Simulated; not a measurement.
# AgI (Iodargyrite): band edges against volume, part 3 of 4

How does the volume move the gap of AgI (Iodargyrite)?

DFT PBE, scalar-relativistic, plane waves, PAW.

So far, gap on the ground-state mesh (eV): 1.37 in steps 2, 5 and 8.

The database entry behind the starting cell is an old determination (1935), so it need not match the best structure at ambient conditions.

### 10. Bands over the whole zone, V/V0 0.97

File input.yaml:

```yaml
crystal:
  lattice:
    - [4.5372170341, 0.0, 0.0]
    - [-2.2686085171, 3.929345214, 0.0]
    - [0.0, 0.0, 7.4651043269]
  atoms:
    - { symbol: Ag, position: [0.6666666667, 0.3333333333, 0.6285880435] }
    - { symbol: Ag, position: [0.3333333333, 0.6666666667, 0.1285880435] }
    - { symbol: I, position: [0.6666666667, 0.3333333333, 0.0014119565] }
    - { symbol: I, position: [0.3333333333, 0.6666666667, 0.5014119565] }
kpoints:
  mp_grid: { grid: [9, 9, 4] }
  band_path:
    path:
      - [[0.0, 0.0, 0.0], [0.5, 0.0, 0.0], [0.33333333, 0.33333333, 0.0], [0.0, 0.0, 0.0], [0.0, 0.0, 0.5], [0.5, 0.0, 0.5], [0.33333333, 0.33333333, 0.5], [0.0, 0.0, 0.5]]
      - [[0.5, 0.0, 0.5], [0.5, 0.0, 0.0]]
      - [[0.33333333, 0.33333333, 0.5], [0.33333333, 0.33333333, 0.0]]
    npoints: 8
hamiltonian:
  xc: pbe
scf:
  occupations: { method: gaussian, width: 0.01 }
  n_extra_bands: 10
output:
  eigenvalues: true
  boltztrap: { nscf_kmesh: [12, 12, 6] }
checkpoint:
  read: start.run
  write: ck
  compress: false
  write_wavefunctions: false
  write_every: 100000
```

Launch:

```console
$ dft run input.yaml --threads 4 --pin off --max-ram 8192MiB --backend cpu --events-out ev --progress --plain --runs-dir out
```

Numbers of over 12 decimals in the logs are rounded to 6 here.

What it wrote:

```text
[...]
Crystal: 4 atoms, lattice volume = 133.090 Å³
Basis set: ecut = 420 eV, 2599 PW (Γ)
Bands: 46, of which v1, the nominal top of the filled ones, is band 36 counted from 1 (35 counted from 0)
Symmetry: 12 space group operations
[...]
k-points: 36 of 324 (time reversal used)
[...]
--- Band table (eV; the first three rows and the last of 36) ---
  k-point 0: bands = [... 32 lower, 6.4837, 7.1700, 7.2440, 7.2440, 8.6104, 9.8989, 12.9810, 12.9810, ... 6 higher]
  k-point 1: bands = [... 32 lower, 6.5887, 6.5887, 7.1254, 7.1254, 9.2912, 9.9486, 12.7327, 13.0526, ... 6 higher]
  k-point 2: bands = [... 32 lower, 6.8503, 6.8503, 6.8503, 6.8503, 9.9251, 9.9251, 12.8752, 12.8752, ... 6 higher]
  k-point 35: bands = [... 32 lower, 5.2137, 5.2137, 6.0298, 6.0298, 11.1645, 11.1645, 12.8750, 12.8750, ... 6 higher]
[key lines of the parts left out:]
SCF converged after 3 iterations
Free energy (F): -30207.905465 eV
Fermi energy:    7.927226 eV
```

It took 21 s on 4 threads of Arm Neoverse V1, shared host; peak memory 0.58 GiB.

### 11. Effective masses, V/V0 0.97

input.yaml, the sections that differ from step 10:

```yaml
kpoints:
  mp_grid: { grid: [9, 9, 4] }
output:
  eigenvalues: true
  eigenstates:
    kpoints:
      - [0.0, 0.0, 0.0]
      - [0.005776964, -0.002888482, 0.0]
      - [0.0, 0.005002998, 0.0]
      - [0.0, 0.0, 0.009504866]
      - [0.004084931, 0.001495188, 0.0]
      - [0.004084931, -0.005580119, 0.0]
      - [0.004084931, -0.002042465, 0.006720955]
      - [0.004084931, -0.002042465, -0.006720955]
      [... 98 more points cut here ...]
# crystal, hamiltonian, scf, checkpoint: as in step 10
```

What it wrote:

```text
[...]
Crystal: 4 atoms, lattice volume = 133.090 Å³
Basis set: ecut = 420 eV, 2599 PW (Γ)
Bands: 46, of which v1, the nominal top of the filled ones, is band 36 counted from 1 (35 counted from 0)
Symmetry: 12 space group operations
[...]
k-points: 36 of 324 (time reversal used)
[...]
--- Band table (eV; the first three rows and the last of 36) ---
  k-point 0: bands = [... 32 lower, 6.4837, 7.1700, 7.2440, 7.2440, 8.6104, 9.8989, 12.9810, 12.9810, ... 6 higher]
  k-point 1: bands = [... 32 lower, 6.5887, 6.5887, 7.1254, 7.1254, 9.2912, 9.9486, 12.7327, 13.0526, ... 6 higher]
  k-point 2: bands = [... 32 lower, 6.8503, 6.8503, 6.8503, 6.8503, 9.9251, 9.9251, 12.8752, 12.8752, ... 6 higher]
  k-point 35: bands = [... 32 lower, 5.2137, 5.2137, 6.0298, 6.0298, 11.1645, 11.1645, 12.8750, 12.8750, ... 6 higher]
[key lines of the parts left out:]
SCF converged after 3 iterations
Free energy (F): -30207.905465 eV
Fermi energy:    7.927226 eV
```

Wall time 20 s (4 threads); peak memory 0.62 GiB; 77 s of CPU time.

Principal masses from central differences at 0.008 and 0.03 1/Å; none where several bands meet, where no mass tensor could be fitted or where the gap at the point is too small for a parabola. Band extrema:

| band | point | k1 | k2 | k3 | valleys in the zone | degeneracy | E - E_VBM (eV) | direct gap there (eV) | m1 (m_e) | m2 (m_e) | m3 (m_e) | DOS mass of one valley (m_e) | conductivity mass (m_e) | non-parabolicity (1/eV) |
| --- | --- | --- | --- | --- | --- | --- | --- | --- | --- | --- | --- | --- | --- | --- |
| conduction | Γ | 0 | 0 | 0 | 1 | 1 | 1.367 | 1.367 | 0.156 | 0.171 | 0.171 | 0.166 | 0.165 | - |
| valence | Γ | 0 | 0 | 0 | 1 | 2 | 0 | 1.367 | - | - | - | - | - | - |

At V/V0 = 0.97 the gap is 1.37 eV, from Γ to Γ, against 1.37 eV (Γ to Γ) at 1.03.

### 12. Another volume, V/V0 0.94

The next volume of the series.

The cell differs from the one that the last finished run ended in (a 4.537 → 4.496 Å, b 4.537 → 4.496 Å, c 7.465 → 7.366 Å).

File input.yaml:

```yaml
crystal:
  lattice:
    - [4.4963004633, 0.0, 0.0]
    - [-2.2481502317, 3.8939104243, 0.0]
    - [0.0, 0.0, 7.3664875375]
  atoms:
    - { symbol: Ag, position: [0.6666666667, 0.3333333333, 0.6279342312] }
    - { symbol: Ag, position: [0.3333333333, 0.6666666667, 0.1279342312] }
    - { symbol: I, position: [0.6666666667, 0.3333333333, 0.0020657688] }
    - { symbol: I, position: [0.3333333333, 0.6666666667, 0.5020657688] }
kpoints:
  mp_grid: { grid: [9, 9, 4] }
hamiltonian:
  xc: pbe
scf:
  occupations: { method: gaussian, width: 0.02 }
output:
  forces: true
  stress: true
  eigenvalues: true
relax:
  adjacent_minimum: "off"
  f_tol: 0.001
  max_steps: 60
  cell: { stress_tol: 0.02, fix: [volume] }
```

What it wrote:

```text
[...]
Crystal: 4 atoms, lattice volume = 128.974 Å³
Basis set: ecut = 420 eV, 2539 PW (Γ), exchange–correlation on 64×64×100 points (8 copies of the dense FFT grid, shifted against one another)
Bands: 44, of which v1, the nominal top of the filled ones, is band 36 counted from 1 (35 counted from 0)
Symmetry: 12 space group operations
[...]
--- Relaxed structure (5 steps of the walk, 5 accepted, 1 SCFs on fresh bases) ---
[...]
cell:  # Å, volume = 128.9739 Å³
    - [4.481078, 2.8769869198539002e-11, 0]
    - [-2.240539, 3.880727, 0]
    - [0, 0, 7.416621]
  atoms:
    - { symbol: Ag, position: [0.666667, 0.333333, 0.629548] }
    - { symbol: Ag, position: [0.333333, 0.666667, 0.129548] }
    - { symbol: I, position: [0.666667, 0.333333, 0.000452225] }
    - { symbol: I, position: [0.333333, 0.666667, 0.500452] }
[key lines of the parts left out:]
SCF converged after 7 iterations
Free energy (F): -30207.812073 eV
Fermi energy:    8.417544 eV
P = ⅓ Tr σ = 4.3421 GPa (43.421 kbar)
```

It took 34 s on 4 threads; peak memory 0.54 GiB; 2.2 min of CPU time.

Relaxation path:

```
step  energy less that of the first step (eV)  largest force component (eV/Å)  pressure (GPa)  volume (Å³)
   1                                   0.0000                          0.0041            4.36       128.97
   2                                  -0.0001                          0.0055            4.35       128.97
   3                                  -0.0003                          0.0072            4.34       128.97
   4                                  -0.0003                          0.0017            4.34       128.97
   5                                  -0.0003                          0.0000            4.34       128.97
  6*                                  -0.0003                          0.0000            4.34       128.97
```

Relaxation steps marked * repeat the geometry before them on a plane-wave basis chosen anew for their cell, so energy and pressure can jump there.

Forces are held to the 12 operations that the run works with; a distortion that breaks them can't arise in this run.

```csv
"conventional cell, symmetrised",before,after,change
a (Å),4.496,4.481,-0.3 %
b (Å),4.496,4.481,-0.3 %
c (Å),7.366,7.417,+0.7 %
volume (Å³/atom),32.24,32.24,-0.0 %
```

The atoms that moved most (Å, as changes of fractional coordinates times the final cell):

| atom | dx | dy | dz | length |
| --- | --- | --- | --- | --- |
| I4 | 0.000 | 0.000 | -0.012 | 0.012 |
| Ag2 | 0.000 | 0.000 | 0.012 | 0.012 |
| Ag1 | 0.000 | 0.000 | 0.012 | 0.012 |
| I3 | 0.000 | 0.000 | -0.012 | 0.012 |

Final coordinates:

```cif
data_structure
_symmetry_space_group_name_H-M 'P 1'
_symmetry_Int_Tables_number 1
_cell_length_a 4.4811
_cell_length_b 4.4811
_cell_length_c 7.4166
_cell_angle_alpha 90.000
_cell_angle_beta 90.000
_cell_angle_gamma 120.000
_cell_volume 128.97
loop_
_atom_site_label
_atom_site_type_symbol
_atom_site_fract_x
_atom_site_fract_y
_atom_site_fract_z
_atom_site_occupancy
Ag1 Ag 0.66667 0.33333 0.62955 1
Ag2 Ag 0.33333 0.66667 0.12955 1
I3 I 0.66667 0.33333 0.00045 1
I4 I 0.33333 0.66667 0.50045 1
```

### 13. Band mesh and path, V/V0 0.94

File input.yaml:

```yaml
crystal:
  lattice:
    - [4.4810779524, 0.0, 0.0]
    - [-2.2405389762, 3.8807273431, 0.0]
    - [0.0, 0.0, 7.4166214141]
  atoms:
    - { symbol: Ag, position: [0.6666666667, 0.3333333333, 0.6295477753] }
    - { symbol: Ag, position: [0.3333333333, 0.6666666667, 0.1295477753] }
    - { symbol: I, position: [0.6666666667, 0.3333333333, 0.0004522247] }
    - { symbol: I, position: [0.3333333333, 0.6666666667, 0.5004522247] }
kpoints:
  mp_grid: { grid: [9, 9, 4] }
  band_path:
    path:
      - [[0.0, 0.0, 0.0], [0.5, 0.0, 0.0], [0.33333333, 0.33333333, 0.0], [0.0, 0.0, 0.0], [0.0, 0.0, 0.5], [0.5, 0.0, 0.5], [0.33333333, 0.33333333, 0.5], [0.0, 0.0, 0.5]]
      - [[0.5, 0.0, 0.5], [0.5, 0.0, 0.0]]
      - [[0.33333333, 0.33333333, 0.5], [0.33333333, 0.33333333, 0.0]]
    npoints: 8
hamiltonian:
  xc: pbe
scf:
  occupations: { method: gaussian, width: 0.01 }
  n_extra_bands: 10
output:
  eigenvalues: true
  boltztrap: { nscf_kmesh: [12, 12, 6] }
checkpoint:
  read: start.run
  write: ck
  compress: false
  write_wavefunctions: false
  write_every: 100000
```

What it wrote:

```text
[...]
Crystal: 4 atoms, lattice volume = 128.974 Å³
Basis set: ecut = 420 eV, 2539 PW (Γ)
Bands: 46, of which v1, the nominal top of the filled ones, is band 36 counted from 1 (35 counted from 0)
Symmetry: 12 space group operations
[...]
k-points: 36 of 324 (time reversal used)
[...]
--- Band table (eV; the first three rows and the last of 36) ---
  k-point 0: bands = [... 32 lower, 6.9241, 7.6535, 7.7345, 7.7345, 9.1004, 10.4081, 13.4399, 13.4399, ... 6 higher]
  k-point 1: bands = [... 32 lower, 7.0353, 7.0353, 7.6073, 7.6073, 9.8040, 10.4559, 13.1490, 13.5154, ... 6 higher]
  k-point 2: bands = [... 32 lower, 7.3134, 7.3134, 7.3134, 7.3134, 10.4370, 10.4370, 13.3563, 13.3563, ... 6 higher]
  k-point 35: bands = [... 32 lower, 5.5935, 5.5935, 6.4322, 6.4322, 11.6357, 11.6357, 13.2902, 13.2902, ... 6 higher]
[key lines of the parts left out:]
SCF converged after 3 iterations
Free energy (F): -30207.812069 eV
Fermi energy:    8.417468 eV
```

It took 20 s on 4 threads; peak memory 0.56 GiB; 80 s of CPU time.

The electronic bands at the labelled points (eV, zero at the Fermi level of the run; v1 is the highest filled band, c1 the lowest empty one):

| point | v4 | v3 | v2 | v1 | c1 | c2 | c3 | c4 |
| --- | --- | --- | --- | --- | --- | --- | --- | --- |
| Γ | -1.49 | -0.76 | -0.68 | -0.68 | 0.68 | 1.99 | 5.02 | 5.02 |
| halfway | -2.12 | -2.09 | -1.20 | -1.06 | 2.13 | 2.99 | 4.26 | 4.99 |
| M | -3.13 | -2.67 | -1.89 | -1.46 | 2.65 | 2.87 | 4.00 | 5.25 |
| halfway | -3.27 | -2.74 | -2.07 | -1.78 | 3.21 | 3.58 | 3.79 | 5.31 |
| K | -3.50 | -2.41 | -2.41 | -2.14 | 3.44 | 3.96 | 3.96 | 6.11 |
| halfway | -2.53 | -2.26 | -1.31 | -1.30 | 2.50 | 3.48 | 4.29 | 4.51 |
| Γ | -1.49 | -0.76 | -0.68 | -0.68 | 0.68 | 1.99 | 5.02 | 5.02 |
| halfway | -1.38 | -1.38 | -0.81 | -0.81 | 1.39 | 2.04 | 4.73 | 5.10 |
| A | -1.10 | -1.10 | -1.10 | -1.10 | 2.02 | 2.02 | 4.94 | 4.94 |
| halfway | -2.02 | -2.02 | -1.59 | -1.59 | 2.85 | 2.85 | 4.24 | 4.24 |
| L | -2.10 | -2.10 | -2.06 | -2.06 | 2.48 | 2.48 | 4.13 | 4.13 |
| halfway | -2.51 | -2.51 | -2.00 | -2.00 | 2.93 | 2.93 | 4.51 | 4.51 |
| H | -2.82 | -2.82 | -1.99 | -1.99 | 3.22 | 3.22 | 4.87 | 4.87 |
| halfway | -2.08 | -2.08 | -1.83 | -1.83 | 3.14 | 3.14 | 4.28 | 4.28 |
| A | -1.10 | -1.10 | -1.10 | -1.10 | 2.02 | 2.02 | 4.94 | 4.94 |
| jump to L | -2.10 | -2.10 | -2.06 | -2.06 | 2.48 | 2.48 | 4.13 | 4.13 |
| halfway | -2.75 | -2.48 | -1.84 | -1.64 | 2.34 | 2.87 | 4.37 | 4.42 |
| M | -3.13 | -2.67 | -1.89 | -1.46 | 2.65 | 2.87 | 4.00 | 5.25 |
| jump to H | -2.82 | -2.82 | -1.99 | -1.99 | 3.22 | 3.22 | 4.87 | 4.87 |
| halfway | -3.29 | -2.35 | -2.20 | -2.20 | 3.60 | 3.60 | 3.86 | 5.53 |
| K | -3.50 | -2.41 | -2.41 | -2.14 | 3.44 | 3.96 | 3.96 | 6.11 |

On this path the gap is direct, 1.37 eV, with the valence top at Γ and the conduction bottom at Γ.

### 14. Curvature at the band edges, V/V0 0.94

input.yaml, the sections that differ from step 13:

```yaml
kpoints:
  mp_grid: { grid: [9, 9, 4] }
output:
  eigenvalues: true
  eigenstates:
    kpoints:
      - [0.0, 0.0, 0.0]
      - [0.005705486, -0.002852743, 0.0]
      - [0.0, 0.004941096, 0.0]
      - [0.0, 0.0, 0.009443136]
      - [0.004034388, 0.001476688, 0.0]
      - [0.004034388, -0.005511076, 0.0]
      - [0.004034388, -0.002017194, 0.006677305]
      - [0.004034388, -0.002017194, -0.006677305]
      [... 98 more points cut here ...]
# crystal, hamiltonian, scf, checkpoint: as in step 13
```

What it wrote:

```text
[...]
Crystal: 4 atoms, lattice volume = 128.974 Å³
Basis set: ecut = 420 eV, 2539 PW (Γ)
Bands: 46, of which v1, the nominal top of the filled ones, is band 36 counted from 1 (35 counted from 0)
Symmetry: 12 space group operations
[...]
k-points: 36 of 324 (time reversal used)
[...]
--- Band table (eV; the first three rows and the last of 36) ---
  k-point 0: bands = [... 32 lower, 6.9241, 7.6535, 7.7345, 7.7345, 9.1004, 10.4081, 13.4399, 13.4399, ... 6 higher]
  k-point 1: bands = [... 32 lower, 7.0353, 7.0353, 7.6073, 7.6073, 9.8040, 10.4559, 13.1490, 13.5154, ... 6 higher]
  k-point 2: bands = [... 32 lower, 7.3134, 7.3134, 7.3134, 7.3134, 10.4370, 10.4370, 13.3563, 13.3563, ... 6 higher]
  k-point 35: bands = [... 32 lower, 5.5935, 5.5935, 6.4322, 6.4322, 11.6357, 11.6357, 13.2902, 13.2902, ... 6 higher]
[key lines of the parts left out:]
SCF converged after 3 iterations
Free energy (F): -30207.812069 eV
Fermi energy:    8.417468 eV
```

Wall time 19 s (4 threads); peak memory 0.61 GiB; 75 s of CPU time.

At V/V0 = 0.94 the gap is 1.37 eV, from Γ to Γ, against 1.37 eV (Γ to Γ) at 0.97.

### 15. Another volume, V/V0 0.9

The next volume of the series.

The cell differs from the one that the last finished run ended in (a 4.481 → 4.432 Å, b 4.481 → 4.432 Å, c 7.417 → 7.260 Å).

File input.yaml:

```yaml
crystal:
  lattice:
    - [4.4315964964, 0.0, 0.0]
    - [-2.2157982482, 3.8378751452, 0.0]
    - [0.0, 0.0, 7.2604801722]
  atoms:
    - { symbol: Ag, position: [0.6666666667, 0.3333333333, 0.6279342312] }
    - { symbol: Ag, position: [0.3333333333, 0.6666666667, 0.1279342312] }
    - { symbol: I, position: [0.6666666667, 0.3333333333, 0.0020657688] }
    - { symbol: I, position: [0.3333333333, 0.6666666667, 0.5020657688] }
kpoints:
  mp_grid: { grid: [9, 9, 4] }
hamiltonian:
  xc: pbe
scf:
  occupations: { method: gaussian, width: 0.02 }
output:
  forces: true
  stress: true
  eigenvalues: true
relax:
  adjacent_minimum: "off"
  f_tol: 0.001
  max_steps: 60
  cell: { stress_tol: 0.02, fix: [volume] }
```

What it wrote:

```text
[...]
Crystal: 4 atoms, lattice volume = 123.486 Å³
Basis set: ecut = 420 eV, 2431 PW (Γ), exchange–correlation on 60×60×100 points (8 copies of the dense FFT grid, shifted against one another)
Bands: 44, of which v1, the nominal top of the filled ones, is band 36 counted from 1 (35 counted from 0)
Symmetry: 12 space group operations
[...]
cell:  # Å, volume = 123.4856 Å³
    - [4.379926, 0, 7.808817491621571e-18]
    - [-2.189963, 3.793127, -3.904408745810831e-18]
    - [1.2793530415582061e-17, 0, 7.432796]
  atoms:
    - { symbol: Ag, position: [0.666667, 0.333333, 0.633377] }
    - { symbol: Ag, position: [0.333333, 0.666667, 0.133377] }
    - { symbol: I, position: [0.666667, 0.333333, -0.00337662] }
    - { symbol: I, position: [0.333333, 0.666667, 0.496623] }
[key lines of the parts left out:]
SCF converged after 8 iterations
Free energy (F): -30207.626673 eV
Fermi energy:    9.113976 eV
P = ⅓ Tr σ = 6.5394 GPa (65.394 kbar)
```

Run time: 40 s. Hardware: 4 threads; peak memory 0.52 GiB; 2.6 min of CPU time.

The relaxation ends with a largest force component of 1.4e-4 eV/Å.

### 16. Band mesh and path, V/V0 0.9

File input.yaml:

```yaml
crystal:
  lattice:
    - [4.3799259893, 0.0, 0.0]
    - [-2.1899629946, 3.7931271734, 0.0]
    - [0.0, 0.0, 7.4327961218]
  atoms:
    - { symbol: Ag, position: [0.6666666667, 0.3333333333, 0.6333766223] }
    - { symbol: Ag, position: [0.3333333333, 0.6666666667, 0.1333766223] }
    - { symbol: I, position: [0.6666666667, 0.3333333333, -0.0033766223] }
    - { symbol: I, position: [0.3333333333, 0.6666666667, 0.4966233777] }
kpoints:
  mp_grid: { grid: [9, 9, 4] }
  band_path:
    path:
      - [[0.0, 0.0, 0.0], [0.5, 0.0, 0.0], [0.33333333, 0.33333333, 0.0], [0.0, 0.0, 0.0], [0.0, 0.0, 0.5], [0.5, 0.0, 0.5], [0.33333333, 0.33333333, 0.5], [0.0, 0.0, 0.5]]
      - [[0.5, 0.0, 0.5], [0.5, 0.0, 0.0]]
      - [[0.33333333, 0.33333333, 0.5], [0.33333333, 0.33333333, 0.0]]
    npoints: 8
hamiltonian:
  xc: pbe
scf:
  occupations: { method: gaussian, width: 0.01 }
  n_extra_bands: 10
output:
  eigenvalues: true
  boltztrap: { nscf_kmesh: [12, 12, 6] }
checkpoint:
  read: start.run
  write: ck
  compress: false
  write_wavefunctions: false
  write_every: 100000
```

What it wrote:

```text
[...]
Crystal: 4 atoms, lattice volume = 123.486 Å³
Basis set: ecut = 420 eV, 2443 PW (Γ)
Bands: 46, of which v1, the nominal top of the filled ones, is band 36 counted from 1 (35 counted from 0)
Symmetry: 12 space group operations
[...]
k-points: 36 of 324 (time reversal used)
[...]
--- Band table (eV; the first three rows and the last of 36) ---
  k-point 0: bands = [... 32 lower, 7.5524, 8.3290, 8.4396, 8.4396, 9.7882, 11.2591, 13.8940, 14.1768, ... 6 higher]
  k-point 1: bands = [... 32 lower, 7.6733, 7.6733, 8.2989, 8.2989, 10.5353, 11.2846, 13.7019, 14.2622, ... 6 higher]
  k-point 2: bands = [... 32 lower, 7.9764, 7.9764, 7.9764, 7.9764, 11.2115, 11.2115, 14.0337, 14.0337, ... 6 higher]
  k-point 35: bands = [... 32 lower, 6.1701, 6.1701, 6.9727, 6.9727, 12.2485, 12.2485, 13.7982, 13.7982, ... 6 higher]
[key lines of the parts left out:]
SCF converged after 3 iterations
Free energy (F): -30207.626677 eV
Fermi energy:    9.113899 eV
```

Elapsed: 20 s, on 4 threads; peak memory 0.55 GiB; 77 s of CPU time.

The electronic bands at the labelled points (eV, zero at the Fermi level of the run; v1 is the highest filled band, c1 the lowest empty one):

```
    point     v4     v3     v2     v1    c1    c2    c3    c4
        Γ  -1.56  -0.79  -0.67  -0.67  0.67  2.15  4.78  5.06
  halfway  -2.18  -2.18  -1.25  -1.05  2.12  3.10  4.21  4.89
        M  -3.32  -2.78  -2.05  -1.45  2.62  2.90  3.86  5.18
  halfway  -3.45  -2.89  -2.23  -1.81  3.18  3.62  3.68  5.27
        K  -3.65  -2.56  -2.56  -2.19  3.16  4.05  4.05  6.08
  halfway  -2.65  -2.33  -1.37  -1.31  2.51  3.67  4.23  4.37
        Γ  -1.56  -0.79  -0.67  -0.67  0.67  2.15  4.78  5.06
  halfway  -1.44  -1.44  -0.81  -0.81  1.42  2.17  4.59  5.15
        A  -1.14  -1.14  -1.14  -1.14  2.10  2.10  4.92  4.92
  halfway  -2.17  -2.17  -1.64  -1.64  2.86  2.86  4.28  4.28
        L  -2.28  -2.28  -2.12  -2.12  2.37  2.37  4.11  4.11
  halfway  -2.62  -2.62  -2.15  -2.15  2.83  2.83  4.56  4.56
        H  -2.94  -2.94  -2.14  -2.14  3.13  3.13  4.68  4.68
  halfway  -2.23  -2.23  -1.91  -1.91  3.14  3.14  4.36  4.36
        A  -1.14  -1.14  -1.14  -1.14  2.10  2.10  4.92  4.92
jump to L  -2.28  -2.28  -2.12  -2.12  2.37  2.37  4.11  4.11
  halfway  -2.94  -2.58  -2.00  -1.66  2.25  2.85  4.30  4.35
        M  -3.32  -2.78  -2.05  -1.45  2.62  2.90  3.86  5.18
jump to H  -2.94  -2.94  -2.14  -2.14  3.13  3.13  4.68  4.68
  halfway  -3.45  -2.43  -2.35  -2.35  3.58  3.58  3.60  5.65
        K  -3.65  -2.56  -2.56  -2.19  3.16  4.05  4.05  6.08
```

On this path the gap is direct, 1.35 eV, with the valence top at Γ and the conduction bottom at Γ.

(Continued in part 4 of 4.)

[Launcher and loader lines and one remark on files are left out of these logs.]

[Logs are printed without paths, hosts, clocks, repeated set-up lines and the standing remarks that a program may print on its own settings, such as how far it seeks lower states.]

[Hosts, paths, dates, database ids (printed as entryN), source tags and the programs' standing remarks are cut or masked in the printed files.]
